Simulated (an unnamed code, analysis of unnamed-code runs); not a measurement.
# The substitutional impurity S_O in MgO (Fm-3m) at charge −1, part 2 of 2

How does the lattice of MgO (Fm-3m) respond to S_O at charge −1, and which states lie at the filling edge? The model is a cell of 54 host atoms with 1 O taken out and 1 S put in.

unnamed code; plane-wave PAW DFT, PBEsol; relaxation and single points of a defect supercell at fixed charge in a uniform background.

So far: Starting point; Relaxing the atoms, PBEsol.

### Step 3. Single point

Level of this step: plane-wave PAW DFT, PBEsol; single point of a charged defect supercell on the structure relaxed with PBEsol; PAW set soft_1 (unnamed code).

Defect states can disperse in a cell of this size, so the energy is taken again at a 2×2×2 shifted mesh, on the relaxed structure. This run also reports how far each state near the gap is spread, and the spin density at the nuclei.

The sampling is now a 2×2×2 shifted mesh.

qm1_M1.point/input.yaml reads:

```yaml
crystal:
  checkpoint: "../qm1_M1.relax_smeared.run"
  host: checkpoint
total_charge: -1
basis:
  ecutwfc: 420
  xc_grid: 2
hamiltonian:
  xc: pbesol
  pseudopotentials: { kind: paw, paw: { folder: soft_1 }, xc_functional: pbe }
kpoints:
  mp_grid: { grid: [2, 2, 2], shift: [0.5, 0.5, 0.5] }
magnetization:
  spin_polarized: true
  initial_magnetization: 1
  spin_locking: { lock_magnetization: hard }
scf:
  occupations: { method: fermi_dirac, width: 0.01 }
  max_iter: 80
output:
  forces: true
  eigenvalues: true
  charged_corrections:
    epsilon: 3.24
    static_epsilon: 10.37
    defect_position: [0.5, 0.5, 0.5]
  eigenstates: { localisation: true }
  populations: true
  efg: {}
  band_densities: [{ bands: [v1, v1] }, { bands: [c1, c1] }]
  write_density: true
  write_potential: true
  volumetric_format: npy
checkpoint:
  read: "../qm1_M1.relax_smeared.run"
  write: "../qm1_M1.point.run"
  compress: false
  write_wavefunctions: false
  write_every: 100000
```

Launch:

```sh
$ dft run input.yaml --threads 4 --pin off --max-ram 7536MiB --backend cpu --events-out ev --progress --plain --runs-dir out
```

Numbers of over 12 decimals in the logs are rounded to 6 here.

The program printed:

```text
[...]
Warning: the structure is left as typed, atoms and lattice, because the structure lies near a more symmetric one, of 48 operations (crystal.symmetry.tolerance = 1.0e-5, fractional), and moving it onto that would take the farthest atom 1.09 tolerances from [...]
crystal.checkpoint: the structure is that of <dir>, a `relax` run, at its step 5: its result, under pbesol at a charge of -1 e; 54 atoms read, 0 with a starting moment; crystal.structure_sha256 for this input is
[...]
Crystal: 54 atoms, lattice volume = 505.423 Å³
Basis set: ecut = 420 eV, 9841 PW (Γ), exchange–correlation on 120×120×120 points (8 copies of the dense FFT grid, shifted against one another)
Bands: 271, of which v1, the nominal top of the filled ones, is band 217 counted from 1 (216 counted from 0)
Symmetry: 1 space group operations
[...]
k-points: 4 of 8 (time reversal used)
[...]
Starting moments: Σ|m| = 1 μB on 54 of 54 sites; this step starts from the density that it was given
[...]
iter 1 solved again at ethr=2.44e-5 eV; its pass at ethr=3.10e-3 eV (dr2=1.06e-1 eV) is discarded
[...]
SCF iter   8: F=-67155.852808 eV  HF=-67155.852808 eV  |F-HF|=8.60e-9  |Δ(HF+E_count)|=   1.22e-9  Δρ=8.79e-7 (↑8.79e-7 ↓8.59e-7)  dr2=1.08e-8  dr2_m=1.60e-10  M=1.000 μB ∫|m|=1.007 μB  ethr=5.31e-12  ⟨swp⟩=7.0  Hψ=10643  notcnv=0
SCF 1 converged in 8 iterations: F = -67155.852808 eV  dr2 = 1.08e-8
[...]
SCF converged after 8 iterations
Stability checked in part: among states of this total moment the steps that led to this state did not find it unstable. No probe was made; neither looks for a lower state of another moment (fixed_total_moment; see scf.lower_state_search)
Magnetization: 1.0000 μB (217.0000 up, 216.0000 down)
Absolute magnetization: 1.0069 μB (∫|ρ↑−ρ↓|, with the PAW one-centre terms)
[...]
Per-site moments (μB) at R_I (Å): [(0.00527718, 0.855766), (0.011620, 0.868158), (0.00568919, 0.855111), [... 51 left out ...]
Free energy (F): -67155.852808 eV
[...]
Internal energy: -67155.852808 eV  (E = F + TS)
E sigma→0 (E₀):  -67155.852808 eV
Fermi energy:    13.788638 (↑ 14.524187, ↓ 10.995032) eV
[...]
--- Forces (eV/Å), atoms counted from 1 ---
  atom   1  Mg     0.00005150    -0.00008463     0.00021578
  atom   2  O      0.00710906     0.00688628     0.00686272
  [... 13 atoms left out ...]
  atom  16  O     -0.01569998     0.01583900    -0.00008266
  [... 11 atoms left out ...]
  atom  28  S      0.00018394    -0.00017956    -0.00057802
  atom  29  Mg     0.00315589     0.00334622     0.00579441
  [... 2 atoms left out ...]
  atom  32  O     -0.00003143     0.01580556    -0.01587872
  atom  33  Mg     0.00327584     0.00564008     0.00363741
  atom  34  O     -0.00913463     0.00320372    -0.00911157
  atom  35  Mg    -0.00573546    -0.00337067    -0.00313321
  [... 9 atoms left out ...]
  atom  45  Mg     0.00540062     0.00347840     0.00384087
  [... 1 atom left out ...]
  atom  47  Mg    -0.00324155    -0.00542797    -0.00297667
  [... 3 atoms left out ...]
  atom  51  Mg    -0.00331883    -0.00330211    -0.00534104
  [... 3 atoms left out ...]
  max |Σ_I F_I| component: 3.94e-7 eV/Å
--- PAW observables at the nuclei: V_zz in 10²¹ V/m², potentials from the cell's mean, atoms counted from 1 ---
  [... 30 lines on atoms farther from the defect left out ...]
  atom  16  O  V_zz =    -1.547022   η = 0.5949   by run symmetry: allowed
            electrostatic potential = -624.119833 V   contact ρ = 2145.841024 e/Å³   contact ρ_s (e/Å³): all electrons +0.726481, valence +0.720854
  [... 22 lines on atoms farther from the defect left out ...]
  atom  28  S  V_zz =    +0.136926   η = 0.0014   by run symmetry: allowed
[...]
atom  29  Mg V_zz =    -1.574271   η = 0.0108   by run symmetry: allowed
[...]
atom  32  O  V_zz =    -1.547058   η = 0.5950   by run symmetry: allowed
[...]
atom  33  Mg V_zz =    -1.574514   η = 0.0108   by run symmetry: allowed
[...]
atom  34  O  V_zz =    -1.474636   η = 0.5583   by run symmetry: allowed
[...]
atom  35  Mg V_zz =    -1.574525   η = 0.0109   by run symmetry: allowed
[...]
atom  45  Mg V_zz =    -1.574493   η = 0.0108   by run symmetry: allowed
[...]
atom  47  Mg V_zz =    -1.574716   η = 0.0108   by run symmetry: allowed
[...]
atom  51  Mg V_zz =    -1.574559   η = 0.0108   by run symmetry: allowed
[...]
--- Charged-cell corrections in eV (Makov–Payne, q = -1.000 e, ε = 3.240 of the electrons, 10.370 with the ions) ---
[...]
E_corr1          = +0.805746  (monopole, q²α_M/2εL)
  F Makov-Payne    = n/a  (the rows are of the electrons' constant alone; dft place-levels tells what screens the charge)
[...]
--- Band table (eV; the first three rows and the last of 8) ---
[...]
[... further k-points left out ...]
--- Löwdin populations: 54 sites ---
  site symbol       q [e]    m [muB]
     0     Mg      8.4845     0.0247
     1      O      7.3909     0.0159
  [... 13 atoms left out ...]
    15      O      7.3923     0.0135
  [... 11 atoms left out ...]
    27      S      7.3487     0.0191
    28     Mg      8.4934     0.0134
  [... 2 atoms left out ...]
    31      O      7.3923     0.0135
    32     Mg      8.4934     0.0134
    33      O      7.3923     0.0138
    34     Mg      8.4934     0.0134
  [... 9 atoms left out ...]
    44     Mg      8.4934     0.0134
  [... 1 atom left out ...]
    46     Mg      8.4934     0.0134
  [... 3 atoms left out ...]
    50     Mg      8.4934     0.0134
  [... 3 atoms left out ...]
  spilling = 0.009458 (of n_electrons = 433.000000)
--- Band densities, each state counted as filled ---
  window                                       electrons  max residual (eV)  cut levels
  bands: [v1, v1]                    1.000000 + 1.000000             2.7e-4           0
  bands: [c1, c1]                    1.000000 + 1.000000             2.8e-4           0
```

Wall time 79 s (4 threads of Arm Neoverse V2, shared host); peak memory 2.9 GiB.

Under PBEsol at a 2×2×2 shifted mesh the largest force component on this structure is 0.02 eV/Å.

States next to the filling edge at the first k-point, on the run's own zero (eigenstates.tsv). The participation number counts the atoms that a state is spread over, of 54; bands count from 0.

```csv
spin,band,energy (eV),occupation,participation,largest share on,share
down,210,7.743,1.00,19.4,O2,0.10
down,211,7.921,1.00,25.6,O4,0.06
down,212,7.921,1.00,25.6,O20,0.06
down,213,8.324,1.00,5.6,S28,0.38
down,214,8.620,1.00,6.4,S28,0.33
down,215,8.620,1.00,6.4,S28,0.33
down,216,13.363,0.00,53.0,O6,0.02
down,217,15.163,0.00,52.9,O2,0.03
down,218,15.621,0.00,47.4,S28,0.05
down,219,15.695,0.00,42.6,S28,0.06
down,220,15.695,0.00,42.6,S28,0.06
up,211,7.899,1.00,25.6,O4,0.06
up,212,7.899,1.00,25.6,O20,0.06
up,213,8.310,1.00,5.5,S28,0.38
up,214,8.604,1.00,6.3,S28,0.33
up,215,8.604,1.00,6.3,S28,0.33
up,216,13.290,1.00,53.0,O6,0.02
up,217,15.096,0.00,52.9,O2,0.03
up,218,15.554,0.00,48.0,S28,0.05
up,219,15.635,0.00,44.3,S28,0.06
up,220,15.635,0.00,44.3,S28,0.06
up,221,15.849,0.00,46.1,O6,0.04
```

Löwdin populations of the atoms near the centre, and their excess over far atoms of the same element, which can also hold differences between inequivalent host sites (the log counts sites from 0):

```csv
atom,distance from the centre (Å),electrons,excess
S28,0.01,7.349,-
Mg33,2.27,8.493,-0.001
Mg51,2.27,8.493,-0.001
Mg35,2.27,8.493,-0.001
Mg45,2.27,8.493,-0.001
Mg29,2.28,8.493,-0.001
Mg47,2.28,8.493,-0.001
O32,3.01,7.392,0.000
```

The atoms' spheres hold 0.43 of the 1 μB, none over 0.02 μB.

Contact couplings A = (2/3) μ0 ge μB gN μN ρs / (2S h), for each element's most abundant magnetic isotope:

```csv
atom,isotope,distance from the centre (Å),contact spin density (e/Å³),A (MHz)
O38,17O,4.25,1.02,-91.9
O50,17O,4.24,1.02,-91.9
O14,17O,4.24,1.02,-91.9
O42,17O,4.25,1.02,-91.9
O6,17O,4.25,1.02,-91.9
O18,17O,4.25,1.02,-91.9
O54,17O,5.16,0.954,-85.7
O2,17O,5.15,0.954,-85.7
O20,17O,5.16,0.908,-81.6
O36,17O,5.16,0.908,-81.6
```

Spin density in the ac plane at fractional y = 0.500, through the centre, with atoms of O and S within 0.45 Å of it.

Ten even steps from '_' (-0.01 × 1e-2 e/Å³) to '@' (2.73 × 1e-2 e/Å³), each cell a mean:
```
____________....__________________________________
____________....__________________________________
____::**--____________--++::__________::++::______
____..**##::__________--%%**..________..%%%%::____
______..==::____________--==..__________--##--____
__..______________________________..______....____
__....____________________________....____________
__________________________________________________
__________________________________________________
__________________________________________________
____..==::____________..______________..--::______
____..####..____________________________++%%--____
______--**--________________..__________::**==____
________....______________....____________....____
__________________________________________________
__________________________________________________
____________....____________________________......
______________..______________________________....
____..==--____________::::______________::..____..
____..**@@--__________--##==____________==**::____
______::##++__________..**##..__________::%%++____
________....____________..::..____....____::::____
__________________________________......__________
__________________________________________________
```
Columns run along a (8.9 Å), rows up along c (8.9 Å). Atoms in or near the plane, at fractional coordinates: O at (0.17, 0.17), O at (0.16, 0.50), O at (0.16, 0.84), O at (0.50, 0.16), S at (0.50, 0.50), O at (0.50, 0.84), O at (0.84, 0.16), O at (0.84, 0.50), O at (0.83, 0.83).

Valence density in the ac plane at fractional y = 0.500, through the centre, with atoms of O and S within 0.45 Å of it. It is the smooth field of the valence electrons, not physical close to the nuclei.

Ten even steps from '_' (0.1 e/Å³) to '@' (7.3 e/Å³), each cell a mean:
```
__________________________________________________
____......____________....____________....________
____::++++..________..==++--__________--++--..____
____::##@@==..______..++@@##::________--%%%%--____
______--##++..________::++##--________..++##==..__
________::::..__________..::..__________..::::..__
__________________________________________________
__________________________________________________
__________________________________________________
____....____________......____________....________
____::++==..________........__________::++--..____
____::##@@==..______....____..________::%%@@==____
____..==##++..________....__..________..==##++..__
________::::..__________......__________..::::..__
__________________________________________________
__________________________________________________
__________________________________________________
____....______________..______________....________
____::++==..________..====::__________::++--..____
____::**@@++..______..++@@**..________::%%%%--____
______--##**::________::####--________..++%%++..__
________::::..__________::--::__________..--::..__
__________________________________________________
__________________________________________________
```
Columns run along a (8.9 Å), rows up along c (8.9 Å). Atoms in or near the plane, at fractional coordinates: O at (0.17, 0.17), O at (0.16, 0.50), O at (0.16, 0.84), O at (0.50, 0.16), S at (0.50, 0.50), O at (0.50, 0.84), O at (0.84, 0.16), O at (0.84, 0.50), O at (0.83, 0.83).

Electrostatic potential energy in the ac plane at fractional y = 0.500, through the centre, with atoms of O and S within 0.45 Å of it. With pseudopotentials it is smooth inside the atoms' cores, unlike the true potential.

Values in eV, 13 rows by 16 columns, each cell a mean:
```
 11   9   7  11  10  10  10   6  10  10  10  11   8   9  10  10
 11  -6 -26  -8  10  11   6 -23 -18   7  11  11 -15 -22   1  11
 11   7 -17 -21   7  11  11  -6 -24  -4  11  11   1 -23 -16  11
 10  10  10   8  12  11  11  12   9  10  11   9  10   9   8  11
 11  11  11  11  11  11   8   7  10  11  11  11  11  11  10  10
 11  -2 -13   4  11  10  -5 -24 -15   6  11  11  -7 -11   7  10
 11   1 -27 -22   9  11   2 -25 -26 -15  10  12  -5 -29 -17  10
 10  10   4  -3   9  11  10   2 -14  -9   8  11  11   2  -1  10
 11  10  11  11  10  11  11  12  11  10  11  11  11  11  11  10
 11   5  -1   9  10  10   9   1   7  11  11  12   3   3  10  10
 11  -2 -29 -18   9  11   6 -24 -24   4  11  11 -12 -29  -8  11
 10  10  -5 -15   6  11  10   1 -17  -2  11  10   7 -12 -13  10
 10  10  11  11  11  11  10  11  11  11  11  10  10  11  10  11
```
Columns run along a (8.9 Å; values clipped at the 3rd and 97th percentile), rows up along c (8.9 Å). Atoms in or near the plane, at fractional coordinates: O at (0.17, 0.17), O at (0.16, 0.50), O at (0.16, 0.84), O at (0.50, 0.16), S at (0.50, 0.50), O at (0.50, 0.84), O at (0.84, 0.16), O at (0.84, 0.50), O at (0.83, 0.83).

From the caveats of place-levels on the PBEsol run of this state at a 2×2×2 shifted mesh, each cut to its opening words:

- charge −1 (1 μB): it parts from the run at its places by a charge that spreads by about 2.5 Å along one vector (1.3 Å or more is wide), by its potential at epsilon 3.24, taken [...]
- charge −1 (1 μB): its alignment with the host at atomic sites is doubtful: the cell is too small to show whether the defect's potential has decayed: take a larger one
- charge −1 (1 μB): its moments are held at its close (magnetization.spin_locking), by a field of 0.425 eV a Bohr magneton, and its energy and levels are of the state that this [...]

### Step 4. Summary of results

```yaml
charge: −1
total_moment: 1.00 μB, locked in the input
energy_gained_in_the_first_finished_relaxation_of_this_state_as_set_up: 2.46 eV, from the randomly displaced start
largest_displacement_from_the_ideal_sites: 0.17 Å
neighbours_of_s28: Mg 2.27, Mg 2.27, Mg 2.27, Mg 2.27, Mg 2.27, Mg 2.27 Å
move_of_s28_off_its_site: 0.00 Å
states_at_the_filling_edge: highest filled above lowest empty
```

In words: At charge −1 the cell relaxes by 2.46 eV from its start (a figure that depends in part on that start) in its first finished relaxation; after the last one (PBEsol) atoms stand up to 0.17 Å from the ideal sites. place-levels (PBEsol) holds charge −1 at 1 μB. The energy fell by 2.460 eV from the randomly displaced start; against the sites as typed, Mg51 ends farthest off, by 0.17 Å, once the mean shift is taken out. Against a neutral run at the same places, place-levels reads the difference in charge as wide (2.53 Å where it is widest against the cell, wide from 1.26 Å); the carrier so read can be that of either run. Under PBEsol at a 2×2×2 shifted mesh, the highest filled level lies above the lowest empty one, over k-points or spin channels, under a smearing of 0.01 eV. Under PBEsol the spin or a carrier reads as spread out; as far as it is, those hyperfine couplings shrink as the cell grows and aren't those of a centre alone. Limits: the images are only 8.9 Å apart; PBEsol makes the gap too small and tends to spread out bound carriers.

[Logs are printed without paths, hosts, clocks, repeated set-up lines and the standing remarks that a program may print on its own settings, such as how far it seeks lower states.]

[Hosts, paths, dates, database ids (printed as entryN), source tags and the programs' standing remarks are cut or masked in the printed files.]

[A defect's name tells the site on which it was built; relaxed atoms can leave that site.]

[For some hosts the program warned that the k-mesh of the response run may be too coarse for force constants and the static dielectric constant; such warnings are not shown here.]
